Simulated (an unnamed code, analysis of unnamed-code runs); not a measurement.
# monolayer Bi2Se3 with V_Se (site 1)

We look for the structure, spin, formation energy and gap states of neutral V_Se (site 1) in monolayer Bi2Se3. Model: a cell of 45 host atoms with 1 Se taken out.

Calculated with the unnamed code; plane-wave PAW DFT, PBEsol; supercells relaxed in a periodic cell with vacuum, the primitive cell and the final single points with the Coulomb interaction cut along the normal.

### 1. Starting point

The cell holds 44 atoms: 18 Bi and 26 Se. Cell: a = 12.339 Å, b = 12.339 Å, c = 41.000 Å, α = 90.0°, β = 90.0°, γ = 120.0°. It derives from Bi2Se3 (Bi2Se3 monolayer (from R-3m)), repeated 3×3×1. Vacuum lies along c. Nearest the centre at fractional (0.667, 0.667, 0.500): Bi41 at 3.06 Å, Bi40 at 3.06 Å, Bi26 at 3.06 Å, Bi35 at 3.06 Å, Bi22 at 3.06 Å, Bi21 at 3.06 Å, Se42 at 4.11 Å, Se27 at 4.11 Å.

Structure file:

```xyz
44
Lattice="12.3390 0.0000 0.0000 -6.1695 10.6859 0.0000 0.0000 0.0000 41.0000" Properties=species:S:1:pos:R:3
Bi    0.0000    2.3746   22.4244
Bi    2.0565    1.1873   18.5756
Se    2.0565    3.5620   20.5000
Se    0.0000    2.3746   17.0137
Se    2.0565    1.1873   23.9863
Bi   -2.0565    5.9366   22.4244
Bi    0.0000    4.7493   18.5756
Se    0.0000    7.1239   20.5000
Se   -2.0565    5.9366   17.0137
Se    0.0000    4.7493   23.9863
Bi   -4.1130    9.4986   22.4244
Bi   -2.0565    8.3112   18.5756
Se   -2.0565   10.6859   20.5000
Se   -4.1130    9.4986   17.0137
Se   -2.0565    8.3112   23.9863
Bi    4.1130    2.3746   22.4244
Bi    6.1695    1.1873   18.5756
Se    6.1695    3.5620   20.5000
Se    4.1130    2.3746   17.0137
Se    6.1695    1.1873   23.9863
Bi    2.0565    5.9366   22.4244
Bi    4.1130    4.7493   18.5756
Se    2.0565    5.9366   17.0137
Se    4.1130    4.7493   23.9863
Bi    0.0000    9.4986   22.4244
Bi    2.0565    8.3112   18.5756
Se    2.0565   10.6859   20.5000
Se    0.0000    9.4986   17.0137
Se    2.0565    8.3112   23.9863
Bi    8.2260    2.3746   22.4244
Bi   10.2825    1.1873   18.5756
Se   10.2825    3.5620   20.5000
Se    8.2260    2.3746   17.0137
Se   10.2825    1.1873   23.9863
Bi    6.1695    5.9366   22.4244
Bi    8.2260    4.7493   18.5756
Se    8.2260    7.1239   20.5000
Se    6.1695    5.9366   17.0137
Se    8.2260    4.7493   23.9863
Bi    4.1130    9.4986   22.4244
Bi    6.1695    8.3112   18.5756
Se    6.1695   10.6859   20.5000
Se    4.1130    9.4986   17.0137
Se    6.1695    8.3112   23.9863
```

The cell's shortest repeat is 12.3 Å.

### 2. The perfect sheet

One layer is cut from the bulk crystal and relaxed, atoms and in-plane cell, with the Coulomb interaction cut along the normal so that the layer doesn't feel its images.

The input, cell/input.yaml:

```yaml
crystal:
  lattice:
    - [4.143, 0.0, 0.0]
    - [-2.0715, 3.587943, 0.0]
    - [0.0, 0.0, 30.966184]
  atoms:
    - { symbol: Bi, position: [0.3333333, 0.6666667, 0.5623898] }
    - { symbol: Bi, position: [0.6666667, 0.3333333, 0.4376102] }
    - { symbol: Se, position: [1.0, 1.0, 0.5] }
    - { symbol: Se, position: [0.3333333, 0.6666667, 0.3875195] }
    - { symbol: Se, position: [0.6666667, 0.3333333, 0.6124805] }
  periodic: [true, true, false]
basis:
  ecutwfc: 420
  xc_grid: 2
hamiltonian:
  xc: pbesol
  pseudopotentials: { kind: paw, paw: { folder: soft_1 }, xc_functional: pbe }
kpoints:
  mp_grid: { grid: [9, 9, 1] }
scf:
  occupations: { method: fermi_dirac, width: 0.02 }
  max_iter: 60
relax:
  f_tol: 0.005
  max_steps: 60
  cell: {}
output:
  forces: true
checkpoint:
  write: "../cell.run"
  compress: false
  write_wavefunctions: false
  write_every: 100000
```

Run with:

```console
$ dft run input.yaml --threads 32 --pin off --max-ram 84787MiB --backend cuda --events-out ev --progress --plain --runs-dir out --max-vram 78GiB
```

Numbers of over 12 decimals in the logs are rounded to 6 here.

Output:

```text
Warning: crystal.periodic: the lattice vector that does not repeat stood 0.000° off the slab's normal, 30.966 Å along it as the deck builds it. The run solves the slab on a vector along the normal, 37 [...]
crystal.periodic: the lattice vector that does not repeat stood 0.000° off the slab's normal, 30.966 Å along it as the deck builds it. The run solves the slab on a vector along the normal, 37.732 Å lo [...]
Engine: dft, aarch64-unknown-linux-gnu
[...]
Pseudopotential: Bi, paw, valence charge 15, recommended cutoff 420 eV (normal), soft_1/Bi.paw
Pseudopotential: Se, paw, valence charge 16, recommended cutoff 420 eV (normal), soft_1/Se.paw
Functional definition: PBEsol
[...]
Crystal: 5 atoms, lattice volume = 560.886 Å³
Basis set: ecut = 420 eV, 10795 PW (Γ), exchange–correlation on 60×60×512 points (8 copies of the dense FFT grid, shifted against one another)
Bands: 47, of which v1, the nominal top of the filled ones, is band 39 counted from 1 (38 counted from 0)
[...]
Space group: P-3m1 (ITA 164), of the structure as read, at distance tolerance 8.2e-5 Å
k-points: 12 of 81
[...]
SCF 2 converged in 6 iterations: F = -40763.372381 eV  dr2 = 1.91e-7
[...]
SCF 5 converged in 8 iterations: F = -40763.376756 eV  dr2 = 3.88e-13
[...]
SCF converged after 8 iterations
Free energy (F): -40763.376756 eV
[...]
Fermi energy:    -5.516341 eV
--- Per-component energies (eV) ---
[...]
--- Forces (eV/Å), atoms counted from 1 ---
[...]
--- 2D stress c σ (N/m, compression-positive) ---
[...]
P = ½ c Tr σ = -0.0083 N/m
--- Band table (eV; the first three rows and the last of 12) ---
[...]
--- Relaxed structure (4 steps of the walk, 4 accepted, 1 SCFs on fresh bases) ---
[...]
```

Elapsed: 7.9 s, on 1 × NVIDIA GB200 with 32 threads of Arm Neoverse V2, shared host; peak memory 1.1 GiB.

The in-plane vectors went from 4.143 and 4.143 Å, as in the bulk, to 4.113 and 4.113 Å; the layer is 6.97 Å thick between its outer atoms.

### 3. Does the sheet stay flat and symmetric?

The defect-free supercell is relaxed from atoms displaced by 0.08 Å at random. A buckling or a charge-density wave of the sheet itself would otherwise be counted to the defect.

The input, pristine.relax/input.yaml:

```yaml
crystal:
  lattice:
    - [12.3390022742, 0.0, 0.0]
    - [-6.1695011371, 10.6858894268, 0.0]
    - [0.0, 0.0, 19.0]
  atoms:
    - { symbol: Bi, position: [0.1111111111, 0.2222222222, 0.6012841345] }
    - { symbol: Bi, position: [0.2222222222, 0.1111111111, 0.3987158655] }
    - { symbol: Se, position: [0.3333333333, 0.3333333333, 0.5] }
    - { symbol: Se, position: [0.1111111111, 0.2222222222, 0.3165092924] }
[... 35 atom lines left out ...]
    - { symbol: Se, position: [0.8888888889, 0.4444444444, 0.6834907076] }
    - { symbol: Bi, position: [0.7777777778, 0.8888888889, 0.6012841345] }
    - { symbol: Bi, position: [0.8888888889, 0.7777777778, 0.3987158655] }
    - { symbol: Se, position: [1.0, 1.0, 0.5] }
    - { symbol: Se, position: [0.7777777778, 0.8888888889, 0.3165092924] }
    - { symbol: Se, position: [0.8888888889, 0.7777777778, 0.6834907076] }
basis:
  ecutwfc: 420
  xc_grid: 2
hamiltonian:
  xc: pbesol
  pseudopotentials: { kind: paw, paw: { folder: soft_1 }, xc_functional: pbe }
kpoints:
  mp_grid: { grid: [2, 2, 1] }
scf:
  occupations: { method: fermi_dirac, width: 0.01 }
  max_iter: 60
output:
  forces: true
relax:
  f_tol: 0.015
  max_steps: 100
  random_displacement: { amplitude: 0.08, seed: 8358 }
```

Output:

```text
[...]
Crystal: 45 atoms, lattice volume = 2505.211 Å³
Basis set: ecut = 420 eV, 49029 PW (Γ), exchange–correlation on 180×180×256 points (8 copies of the dense FFT grid, shifted against one another)
Bands: 422, of which v1, the nominal top of the filled ones, is band 351 counted from 1 (350 counted from 0)
[...]
k-points: 4
[...]
SCF iter   2: F=—  HF=-366869.972273 eV  |F-HF|=—  |Δ(HF+E_count)|=   2.41e-1  Δρ=2.62e-3  dr2=3.63e-1  ethr=2.03e-4  ⟨swp⟩=5.0  Hψ=1886  notcnv=0  defer=259
[...]
SCF iter   9: F=-366869.931867 eV  HF=-366869.931864 eV  |F-HF|=2.78e-6  |Δ(HF+E_count)|=   5.02e-6  Δρ=1.04e-5  dr2=2.88e-6  ethr=3.20e-9  ⟨swp⟩=4.0  Hψ=4777  notcnv=0
SCF 2 converged in 9 iterations: F = -366869.931867 eV  dr2 = 2.88e-6
[...]
SCF 5 converged in 9 iterations: F = -366870.381614 eV  dr2 = 2.70e-9
[...]
relax step   5: F+E_penalty+E_count = -366870.38161418 eV  Δ(F+E_penalty+E_count) = -2.174e-3 eV  max|allowed force component| = 3.526e-3 eV/Å  Δτ_max = 0.0161 Å  (9 SCF iters, accepted)
SCF converged after 9 iterations
[...]
--- Relaxed structure (5 steps of the walk, 5 accepted, 0 SCFs on fresh bases) ---
[...]
```

Elapsed: 6.1 s, on 1 × NVIDIA GB200 with 32 threads; peak memory 1.5 GiB.

At a 2×2×1 Γ-centred mesh the symmetric supercell lies within 1 meV an atom of the primitive cell's dense mesh.

It returns to the energy of the symmetric cell, so the symmetric sheet is kept as the host.

### 4. Band edges against the vacuum level

With the interaction cut along the normal, the potential far from the sheet is the zero of energy, so band edges and defect states of different cells share one scale, as long as a cell has no dipole along the normal.

The input, host/input.yaml:

```yaml
crystal:
  lattice:
    - [4.1130007581, 0.0, 0.0]
    - [-2.056500379, 3.5619631423, 0.0]
    - [0.0, 0.0, 41.0]
  atoms:
    - { symbol: Bi, position: [0.3333333333, 0.6666666667, 0.5469365501] }
    - { symbol: Bi, position: [0.6666666667, 0.3333333333, 0.4530634499] }
    - { symbol: Se, position: [1.0, 1.0, 0.5] }
    - { symbol: Se, position: [0.3333333333, 0.6666666667, 0.4149677209] }
    - { symbol: Se, position: [0.6666666667, 0.3333333333, 0.5850322791] }
  periodic: [true, true, false]
basis:
  ecutwfc: 420
  xc_grid: 2
hamiltonian:
  xc: pbesol
  pseudopotentials: { kind: paw, paw: { folder: soft_1 }, xc_functional: pbe }
kpoints:
  mp_grid: { grid: [6, 6, 1] }
  band_path: { path: [VBM, CBM], npoints: 1 }
scf:
  occupations: { method: fixed }
  max_iter: 60
output:
  forces: true
  eigenvalues: true
  write_potential: true
  volumetric_format: npy
```

Output:

```text
[...]
Crystal: 5 atoms, lattice volume = 600.665 Å³
Basis set: ecut = 420 eV, 11633 PW (Γ), exchange–correlation on 60×60×576 points (8 copies of the dense FFT grid, shifted against one another)
Bands: 47, of which v1, the nominal top of the filled ones, is band 39 counted from 1 (38 counted from 0)
[...]
k-points: 7 of 36
[...]
SCF iter   2: F=—  HF=-40763.727112 eV  |F-HF|=—  |Δ(HF+E_count)|=   4.52e-1  Δρ=8.53e-3  dr2=3.15e0  ethr=3.10e-3  ⟨swp⟩=4.0  Hψ=619  notcnv=0  defer=37
[...]
SCF iter   9: F=—  HF=-40763.375634 eV  |F-HF|=—  |Δ(HF+E_count)|=   9.03e-7  Δρ=5.27e-6  dr2=2.51e-7  ethr=4.42e-9  ⟨swp⟩=3.0  Hψ=609  notcnv=0  defer=38
SCF iter  10: F=-40763.375634 eV  HF=-40763.375634 eV  |F-HF|=1.43e-8  |Δ(HF+E_count)|=   1.04e-7  Δρ=1.86e-6  dr2=2.71e-8  ethr=1.28e-10  ⟨swp⟩=36.6  Hψ=4231  notcnv=0
SCF 1 converged in 10 iterations: F = -40763.375634 eV  dr2 = 2.71e-8
[...]
SCF converged after 10 iterations
Free energy (F): -40763.375634 eV
[...]
Fermi energy:    -6.016909 eV
[...]
--- Forces (eV/Å), atoms counted from 1 ---
[...]
--- Band table (eV; the first three rows and the last of 7) ---
[...]
```

It took 2.7 s on 1 × NVIDIA GB200 with 32 threads; peak memory 1.3 GiB; 11 s of CPU time.

In the SCF lines HF is the Harris–Foulkes energy and dr2 the Hartree energy of the density residual, in eV; the loop may stop once dr2 is under the threshold and the program's other checks hold. Hψ counts applications of the Hamiltonian.

No search for the edges ended, so they are those of this mesh alone, and the true gap can be smaller. The valence top lies 6.02 eV and the conduction bottom 5.11 eV below the vacuum level: a gap of 0.91 eV.

### 5. Relaxing the neutral defect

Atoms start from random displacements, so no symmetry is imposed. The relaxation runs in a plain periodic cell, 21 Å high against 41 Å with the cut-off, with 14 Å between the perfect sheet and its image; that is cheaper, but a defect with a dipole feels the field of its images there. Several total moments are run in turn (0 without spin polarisation, the others held), because an open shell can settle in more than one spin state.

The input, q0.relax/input.yaml:

```yaml
crystal:
  lattice:
    - [12.33900227, 0.0, 0.0]
    - [-6.16950114, 10.68588943, 0.0]
    - [0.0, 0.0, 21.0]
  atoms:
    - { symbol: Bi, position: [0.11111111, 0.22222222, 0.59163803] }
    - { symbol: Bi, position: [0.22222222, 0.11111111, 0.40836197] }
    - { symbol: Se, position: [0.33333333, 0.33333333, 0.5] }
    - { symbol: Se, position: [0.11111111, 0.22222222, 0.3339846] }
    - { symbol: Se, position: [0.22222222, 0.11111111, 0.6660154] }
    - { symbol: Bi, position: [0.11111111, 0.55555556, 0.59163803] }
    - { symbol: Bi, position: [0.22222222, 0.44444444, 0.40836197] }
    - { symbol: Se, position: [0.33333333, 0.66666667, 0.5] }
    - { symbol: Se, position: [0.11111111, 0.55555556, 0.3339846] }
    - { symbol: Se, position: [0.22222222, 0.44444444, 0.6660154] }
    - { symbol: Bi, position: [0.11111111, 0.88888889, 0.59163803] }
    - { symbol: Bi, position: [0.22222222, 0.77777778, 0.40836197] }
    - { symbol: Se, position: [0.33333333, 1.0, 0.5] }
    - { symbol: Se, position: [0.11111111, 0.88888889, 0.3339846] }
    - { symbol: Se, position: [0.22222222, 0.77777778, 0.6660154] }
    - { symbol: Bi, position: [0.44444444, 0.22222222, 0.59163803] }
    - { symbol: Bi, position: [0.55555556, 0.11111111, 0.40836197] }
    - { symbol: Se, position: [0.66666667, 0.33333333, 0.5] }
    - { symbol: Se, position: [0.44444444, 0.22222222, 0.3339846] }
    - { symbol: Se, position: [0.55555556, 0.11111111, 0.6660154] }
    - { symbol: Bi, position: [0.44444444, 0.55555556, 0.59163803] }
    - { symbol: Bi, position: [0.55555556, 0.44444444, 0.40836197] }
    - { symbol: Se, position: [0.44444444, 0.55555556, 0.3339846] }
    - { symbol: Se, position: [0.55555556, 0.44444444, 0.6660154] }
    - { symbol: Bi, position: [0.44444444, 0.88888889, 0.59163803] }
    - { symbol: Bi, position: [0.55555556, 0.77777778, 0.40836197] }
    - { symbol: Se, position: [0.66666667, 1.0, 0.5] }
    - { symbol: Se, position: [0.44444444, 0.88888889, 0.3339846] }
    - { symbol: Se, position: [0.55555556, 0.77777778, 0.6660154] }
    - { symbol: Bi, position: [0.77777778, 0.22222222, 0.59163803] }
    - { symbol: Bi, position: [0.88888889, 0.11111111, 0.40836197] }
    - { symbol: Se, position: [1.0, 0.33333333, 0.5] }
    - { symbol: Se, position: [0.77777778, 0.22222222, 0.3339846] }
    - { symbol: Se, position: [0.88888889, 0.11111111, 0.6660154] }
    - { symbol: Bi, position: [0.77777778, 0.55555556, 0.59163803] }
    - { symbol: Bi, position: [0.88888889, 0.44444444, 0.40836197] }
    - { symbol: Se, position: [1.0, 0.66666667, 0.5] }
    - { symbol: Se, position: [0.77777778, 0.55555556, 0.3339846] }
    - { symbol: Se, position: [0.88888889, 0.44444444, 0.6660154] }
    - { symbol: Bi, position: [0.77777778, 0.88888889, 0.59163803] }
    - { symbol: Bi, position: [0.88888889, 0.77777778, 0.40836197] }
    - { symbol: Se, position: [1.0, 1.0, 0.5] }
    - { symbol: Se, position: [0.77777778, 0.88888889, 0.3339846] }
    - { symbol: Se, position: [0.88888889, 0.77777778, 0.6660154] }
basis:
  ecutwfc: 420
  xc_grid: 2
hamiltonian:
  xc: pbesol
  pseudopotentials: { kind: paw, paw: { folder: soft_1 }, xc_functional: pbe }
kpoints:
  mp_grid: { grid: [2, 2, 1] }
scf:
  occupations: { method: fixed }
  max_iter: 60
output:
  forces: true
relax:
  f_tol: 0.02
  max_steps: 80
  random_displacement: { amplitude: 0.05, seed: 8308 }
```

Output:

```text
[... repeated set-up lines and file paths are left out, and long positions are rounded to six places ...]
[...]
Crystal: 44 atoms, lattice volume = 2768.917 Å³
Basis set: ecut = 420 eV, 54233 PW (Γ), exchange–correlation on 180×180×288 points (8 copies of the dense FFT grid, shifted against one another)
Bands: 412, of which v1, the nominal top of the filled ones, is band 343 counted from 1 (342 counted from 0)
Symmetry: 1 space group operations
k-points: 4
[...]
SCF iter   1: F=—  HF=-361450.758303 eV  |F-HF|=—  |Δ(HF+E_count)|=         —  Δρ=2.02e-2  dr2=3.03e1  ethr=3.10e-3  ⟨swp⟩=6.0  Hψ=4876  notcnv=0  defer=263
[...]
SCF iter   2: F=—  HF=-361445.368811 eV  |F-HF|=—  |Δ(HF+E_count)|=    5.39e0  Δρ=9.35e-3  dr2=1.36e1  ethr=3.10e-3  ⟨swp⟩=3.0  Hψ=2220  notcnv=0  defer=257
[...]
SCF iter  11: F=-361443.772645 eV  HF=-361443.772647 eV  |F-HF|=1.96e-6  |Δ(HF+E_count)|=   6.45e-7  Δρ=6.85e-6  dr2=4.35e-6  ethr=1.46e-9  ⟨swp⟩=3.0  Hψ=5111  notcnv=0
SCF 1 converged in 11 iterations: F = -361443.772645 eV  dr2 = 4.35e-6
[...]
relax step   1: F+E_penalty+E_count = -361443.77264473 eV  Δ(F+E_penalty+E_count) = +0.000e0 eV  max|allowed force component| = 6.799e-1 eV/Å  Δτ_max = 0.0000 Å  (11 SCF iters, dr2 threshold 1.00e-5 eV, accepted)
[...]
relax step   2: F+E_penalty+E_count = -361444.04995576 eV  Δ(F+E_penalty+E_count) = -2.773e-1 eV  max|allowed force component| = 4.197e-1 eV/Å  Δτ_max = 0.1947 Å  (8 SCF iters, dr2 threshold 2.89e-5 eV, accepted)
relax step   3: F+E_penalty+E_count = -361444.14593213 eV  Δ(F+E_penalty+E_count) = -9.598e-2 eV  max|allowed force component| = 1.908e-1 eV/Å  Δτ_max = 0.0908 Å  (8 SCF iters, dr2 threshold 1.10e-5 eV, accepted)
relax step   4: F+E_penalty+E_count = -361444.16900473 eV  Δ(F+E_penalty+E_count) = -2.307e-2 eV  max|allowed force component| = 1.485e-2 eV/Å  Δτ_max = 0.0340 Å  (7 SCF iters, dr2 threshold 7.52e-6 eV, accepted)
[...]
relax step   5: F+E_penalty+E_count = -361444.16900520 eV  Δ(F+E_penalty+E_count) = -4.765e-7 eV  max|allowed force component| = 1.486e-2 eV/Å  Δτ_max = 0.0000 Å  (5 SCF iters, accepted)
SCF converged after 5 iterations
[...]
[... 7 atoms left out ...]
  atom  35  Bi     0.00096717    -0.00355195     0.00077322
  [... 1 atom left out ...]
  atom  37  Se    -0.00851117     0.00269091     0.00760759
  [... 2 atoms left out ...]
  atom  40  Bi     0.00209075     0.00584323     0.00296832
  atom  41  Bi     0.00113238    -0.00223241    -0.01251654
  atom  42  Se    -0.00768380    -0.00639161     0.01113126
  [... 2 atoms left out ...]
  max |Σ_I F_I| component: 1.43e-4 eV/Å
--- Relaxed structure (5 steps of the walk, 5 accepted, 0 SCFs on fresh bases) ---
  F+E_penalty+E_count = -361444.16900520 eV   max|allowed force component| = 1.486e-2 eV/Å
  atoms:
    - { symbol: Bi, position: [0.111614, 0.221791, 0.590482] }
    - { symbol: Bi, position: [0.221761, 0.111425, 0.409923] }
    [... 5 atoms left out ...]
    - { symbol: Se, position: [0.333789, 0.666712, 0.500027] }
    [... 12 atoms left out ...]
    - { symbol: Bi, position: [0.452859, 0.559747, 0.588942] }
    - { symbol: Bi, position: [0.559407, 0.452073, 0.411054] }
    [... 3 atoms left out ...]
    - { symbol: Bi, position: [0.559399, 0.773758, 0.411033] }
    - { symbol: Se, position: [0.666556, 0.999446, 0.500119] }
    [... 7 atoms left out ...]
    - { symbol: Bi, position: [0.773912, 0.559612, 0.589145] }
    [... 1 atom left out ...]
    - { symbol: Se, position: [0.999908, 0.666531, 0.500057] }
    [... 2 atoms left out ...]
    - { symbol: Bi, position: [0.773770, 0.880703, 0.589086] }
    - { symbol: Bi, position: [0.880912, 0.773726, 0.411243] }
    - { symbol: Se, position: [0.999959, 0.999672, 0.500046] }
    [... 2 atoms left out ...]
```

It took 6.7 s on 1 × NVIDIA GB200 with 32 threads; peak memory 1.7 GiB.

In the next tables energies count from the displaced start, and moves from the positions in the input.

(Part 1 of 2 ends here.)

[Logs are printed without paths, hosts, clocks, repeated set-up lines and the standing remarks that a program may print on its own settings, such as how far it seeks lower states.]

[Hosts, paths, dates, database ids (printed as entryN), source tags and the programs' standing remarks are cut or masked in the printed files.]

[Maps of the electrostatic potential energy from the unnamed code leave out the sawtooth potential of an applied field or a dipole correction, so their vacuum need not be flat.]
